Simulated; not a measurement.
# Quasiparticle gap of Te2Mo (layers cut from the bulk crystal)

Aim: the quasiparticle gap of Te2Mo (layers cut from the bulk crystal), starting from PBEsol.

Program: an electronic-structure code. Level of theory: PBEsol, then G0W0 on it, plane waves, PAW. Results are calculated unless marked as measured.

This is a report of a sequence of runs, with most program output left out.

**1. Starting point**

The cell holds 3 atoms: 2 Te and 1 Mo. Cell: a = 3.518 Å, b = 3.518 Å, c = 34.400 Å, α = 90.0°, β = 90.0°, γ = 120.0°. It derives from Te2Mo. Vacuum lies along c.

The start is a generated structure, not a measured one. At the settings of the band run the largest force is still 0.09 eV/Å. Spin-orbit coupling is left out unless a step names it. The default PAW set here is soft_2. Its files were made with PBE. The Coulomb interaction is cut off across the vacuum.

**2. Relaxation**

A relaxation at this level of theory: leftover forces would pass straight into the levels.

This step: DFT, PBEsol-D3(BJ), plane waves, PAW.

input.yaml reads:

```yaml
crystal:
  lattice:
    - [3.5182, 0.0, 0.0]
    - [-1.7591, 3.0468505756, 0.0]
    - [0.0, 0.0, 34.4]
  atoms:
    - { symbol: Te, position: [0.33333333, 0.66666667, 0.4475989993] }
    - { symbol: Mo, position: [0.66666667, 0.33333333, 0.5] }
    - { symbol: Te, position: [0.33333333, 0.66666667, 0.5524010007] }
  periodic: [true, true, false]
kpoints:
  mp_grid: { grid: [9, 9, 1] }
hamiltonian:
  xc: pbesol
  dispersion: d3bj
scf:
  occupations: { method: fermi_dirac, width: 0.02 }
relax:
  f_tol: 0.01
  max_steps: 100
  cell: {}
```

Command:

```sh
$ dft run input.yaml --threads 32 --pin off --max-ram 129024MiB --backend cuda --events-out ev --progress --plain --runs-dir out --devices 1 --max-vram 157GiB  # rebuilt from the run's record
```

Wall time 2.8 s (1 × NVIDIA GB200 with 32 threads of Arm Neoverse V2, shared host); peak memory 1.2 GiB; 11 s of CPU time.

The steps of the relaxation:

```csv
step,energy less that of the first step (eV),largest force component (eV/Å),volume (Å³)
1,0.0000,0.2173,368.75
2,-0.0194,0.5025,350.77
3,-0.0334,0.1784,350.48
4,-0.0368,0.0079,354.08
5,-0.0369,0.0010,353.41
6*,-0.0363,0.0011,353.41
```

Relaxation steps marked * repeat the geometry before them on a plane-wave basis chosen anew for their cell, so energy and pressure can jump there.

Forces are held to the 12 operations that the run works with; a distortion that breaks them can't arise in this run.

```csv
cell as run,before,after,change
a (Å),3.518,3.444,-2.1 %
b (Å),3.518,3.444,-2.1 %
```

The atoms that moved most (Å, along periodic axes as changes of fractional coordinates times the final cell, across vacuum about the mean position):

```csv
atom,dx,dy,dz,length
Te1,0.000,0.000,-0.013,0.013
Te3,0.000,0.000,0.013,0.013
```

The relaxed structure:

```xyz
3
Lattice="3.4442 0.0000 0.0000 -1.7221 2.9828 0.0000 0.0000 0.0000 34.4000" Properties=species:S:1:pos:R:3
Te    0.0000    1.9885   15.3843
Mo    1.7221    0.9943   17.2000
Te    0.0000    1.9885   19.0157
```

**3. Bands along the symmetry lines**

Levels along a band path, at the cheap level, show where the edges lie and whether the meshes to come will hold them.

This step: DFT, PBEsol, plane waves, PAW.

The cell differs from the one that the last finished run ended in (c 34.400 → 30.500 Å).

input.yaml reads:

```yaml
crystal:
  lattice:
    - [3.4442427173, 0.0, 0.0]
    - [-1.7221213586, 2.98280169, 0.0]
    - [0.0, 0.0, 30.5]
  atoms:
    - { symbol: Te, position: [0.3333333333, 0.6666666667, 0.4404695171] }
    - { symbol: Mo, position: [0.6666666667, 0.3333333333, 0.5] }
    - { symbol: Te, position: [0.3333333333, 0.6666666667, 0.5595304829] }
  periodic: [true, true, false]
kpoints:
  mp_grid: { grid: [6, 6, 1] }
  band_path:
    path:
      - [0, 0, 0]
      - [0.5, 0, 0]
      - [0.3333333333333, 0.3333333333333, 0]
      - [0, 0, 0]
    npoints: 6
hamiltonian:
  xc: pbesol
scf:
  occupations: { method: fermi_dirac, width: 0.02 }
  n_extra_bands: 5
output:
  eigenvalues: true
  forces: true
  stress: true
```

Elapsed: 1.6 s, on 1 × NVIDIA GB200 with 32 threads; peak memory 1.2 GiB; 4 s of CPU time.

Numbers from this step:

```
filled bands                    : 23
gap                             : 1.271 eV
valence top at                  : K
conduction bottom at            : k = (0.167, 0.167, 0.000)
least direct gap                : 1.320 eV
cell height                     : 30.50 Å
thickness between outer atoms   : 3.631 Å
ionisation potential (top face) : 4.885 eV
electron affinity (top face)    : 3.614 eV
```

The gap is indirect, with the least direct gap 0.05 eV higher.

The electronic bands at the labelled points (eV, zero at the top of the highest nominally filled band):

```csv
point,band 20,band 21,band 22,band 23,band 24,band 25,band 26,band 27
Γ,-1.57,-0.76,-0.76,-0.71,3.43,3.43,3.73,3.73
halfway,-1.63,-1.26,-0.92,-0.86,1.50,2.37,2.38,3.80
M,-2.29,-1.81,-0.83,-0.09,1.65,1.89,3.41,3.89
halfway,-2.80,-2.15,-1.76,-0.17,1.59,2.24,2.43,3.90
K,-3.18,-2.94,-1.85,0.00,1.32,1.77,2.78,4.42
halfway,-2.58,-1.52,-0.85,-0.53,1.27,2.00,2.08,3.61
Γ,-1.57,-0.76,-0.76,-0.71,3.43,3.43,3.73,3.73
```

**4. One-shot GW**

G0W0 replaces the xc potential by the self-energy, built once from these orbitals. Only a window of levels is corrected, while the sums run over the empty bands that the input names.

This step: G0W0 on PBEsol, plane waves, PAW.

input.yaml, the sections that differ from step 3:

```yaml
kpoints:
  mp_grid: { grid: [9, 9, 1] }
scf:
  occupations: { method: fixed }
  convergence: { dr2_threshold: 1.0e-10 }
gw:
  n_empty_bands: 711
  ecut_chi: 100.0
  qp_bands: [v2, c2]
  qp_kpoints: band_edges
  screening: { model: contour_deformation }
# crystal, hamiltonian: as in step 3
# output: removed
```

Run time: 32 s. Hardware: 1 × NVIDIA GB200 with 32 threads; peak memory 3.5 GiB; 1.9 min of CPU time.

Numbers from this step:

```yaml
bands_summed: 734
plane_waves_in_the_screening_matrix: 703
q_points_in_the_mesh: 81
g0w0_gap_on_the_mesh: 1.756 eV
k_of_the_valence_top: 0.3333, 0.3333, 0
k_of_the_conduction_bottom: 0.1111, 0.2222, 0
starting_gap_on_the_mesh: 1.310 eV
z_at_the_valence_top: 0.6982
z_at_the_conduction_bottom: 0.7121
least_direct_g0w0_gap_on_the_computed_points: 1.886 eV
```

The gap on the mesh goes from 1.31 eV to 1.76 eV, a correction of +0.45 eV. Between the two edge states, bare exchange in place of the xc potential would open the gap by 4.18 eV, and correlation takes back 3.73 eV. The start differs from the 1.27 eV found before because this mesh misses an edge.

Limits: finite bands, cutoff and mesh; coarse mesh for a sheet; no spin-orbit coupling. v1 is the top filled band, c1 the lowest empty one. Levels before and after the correction, in eV, zero at the valence-band top of each column:

```csv
,conduction bottom,valence top
Kohn-Sham,1.31,0.00
G0W0,1.76,0.00
```

```csv
,level,occupation,energy (eV)
Kohn-Sham,(0.111 0.222 0) v2,2,-0.992
Kohn-Sham,(0.111 0.222 0) v1,2,-0.535
Kohn-Sham,(0.111 0.222 0) c1,0,1.310
Kohn-Sham,(0.111 0.222 0) c2,0,2.019
Kohn-Sham,(0.333 0.333 0) v2,2,-1.849
Kohn-Sham,(0.333 0.333 0) v1,2,0.000
Kohn-Sham,(0.333 0.333 0) c1,0,1.322
Kohn-Sham,(0.333 0.333 0) c2,0,1.776
G0W0,(0.111 0.222 0) v2,2,-1.405
G0W0,(0.111 0.222 0) v1,2,-0.601
G0W0,(0.111 0.222 0) c1,0,1.756
G0W0,(0.111 0.222 0) c2,0,2.494
G0W0,(0.333 0.333 0) v2,2,-2.157
G0W0,(0.333 0.333 0) v1,2,0.000
G0W0,(0.333 0.333 0) c1,0,1.886
G0W0,(0.333 0.333 0) c2,0,2.304
```

How the two edges are built up, in eV (the quasiparticle level is the starting level plus Σx plus Σc less Vxc):

```csv
run,edge,start,Σx,Σc,Vxc,Z,QP
G0W0,valence top,-4.89,-18.09,0.16,-17.93,0.70,-4.88
G0W0,conduction bottom,-3.57,-12.94,-3.57,-16.96,0.71,-3.12
```

The mesh misses an edge: the PBEsol gap is 1.31 eV on it and 1.27 eV over path and its own mesh together. Taking the shift of +0.45 eV as rigid gives 1.72 eV for the zone.

**5. What spin-orbit coupling does to the gap**

Spin-orbit coupling can split or shift the edges; a non-collinear run measures by how much.

This step: DFT, PBEsol with spin-orbit coupling, plane waves, PAW.

input.yaml, the sections that differ from step 4:

```yaml
kpoints:
  mp_grid: { grid: [6, 6, 1] }
  band_path:
    path:
      - [0.0, 0.0, 0.0]
      - [0.5, 0.0, 0.0]
      - [0.3333333333, 0.3333333333, 0.0]
      - [0.1666666667, 0.1666666667, 0.0]
    npoints: 1
scf:
  occupations: { method: fermi_dirac, width: 0.02 }
  n_extra_bands: 10
magnetization:
  noncollinear: true
  spin_orbit: true
output:
  eigenvalues: true
  forces: true
  stress: true
# crystal, hamiltonian: as in step 4
# gw: removed
```

The job ended after 1.7 s (1 × NVIDIA GB200 with 32 threads; peak memory 1.3 GiB; 5.7 s of CPU time).

This step gave:

| Quantity | Value |
| --- | --- |
| gap | 1.119 eV |
| valence top at | K |
| conduction bottom at | k = (0.167, 0.167, 0.000) |
| least direct gap | 1.183 eV |
| cell height | 30.50 Å |
| thickness between outer atoms | 3.631 Å |
| ionisation potential (top face) | 4.756 eV |
| electron affinity (top face) | 3.637 eV |

The gap stands −0.15 eV against PBEsol.

With spin-orbit coupling the PBEsol gap goes from 1.271 eV to 1.119 eV, a change of −0.152 eV, read at the same corners and edge points and on the mesh. Added to the G0W0 gap, 1.716 eV (1.756 eV on the mesh, less 0.040 eV for edges off it), it gives 1.565 eV.

**6. Outcome**

| Property | Result |
| --- | --- |
| PBEsol gap | 1.27 eV, indirect (only 49 meV under the direct gap) |
| G0W0 gap on the mesh | 1.76 eV, from k = (0.333, 0.333, 0.000) to k = (0.111, 0.222, 0.000) |
| G0W0 gap over the zone (rigid shift) | 1.72 eV |
| with the spin-orbit change | 1.56 eV |
| GW settings | 9×9×1 mesh, 711 empty bands, screening to 100 eV |
| known limits | not at the basis limit; coarse mesh for a sheet |

In words: G0W0 changes the gap by +0.45 eV, from 1.31 eV to 1.76 eV on the mesh: the valence edge shifts by +0.01 eV and the conduction edge by +0.45 eV on the run's own scale; in a sheet such absolute shifts are far from their band limit. Z is 0.70 and 0.71 at the edges. The GW step took 32 s, about 20 times the 1.6 s of the PBEsol step. The run is at finite bands, cutoff and mesh; with a second rung (313 bands and 55 eV gave 1.74 eV, 734 bands and 100 eV 1.76 eV), a line in one over the bands estimates the limit at 1.77 eV on this mesh. The mesh in the plane is coarse for a sheet; gap and any exciton binding can still move on denser ones.

[Paths, hosts, dates, memory and timing lines, banners, echoed tables and standing remarks are left out of the program output.]

[Logs are printed without paths, hosts, clocks, repeated set-up lines and the standing remarks that a program may print on its own settings, such as how far it seeks lower states.]

[Runs of the session that timed out or met a known fault of the program may be left out.]

[Cells called generated may have been cut or substituted from an entry of the Crystallography Open Database or the Materials Project.]

[Hosts, paths, dates, database ids (printed as entryN), source tags and the programs' standing remarks are cut or masked in the printed files.]
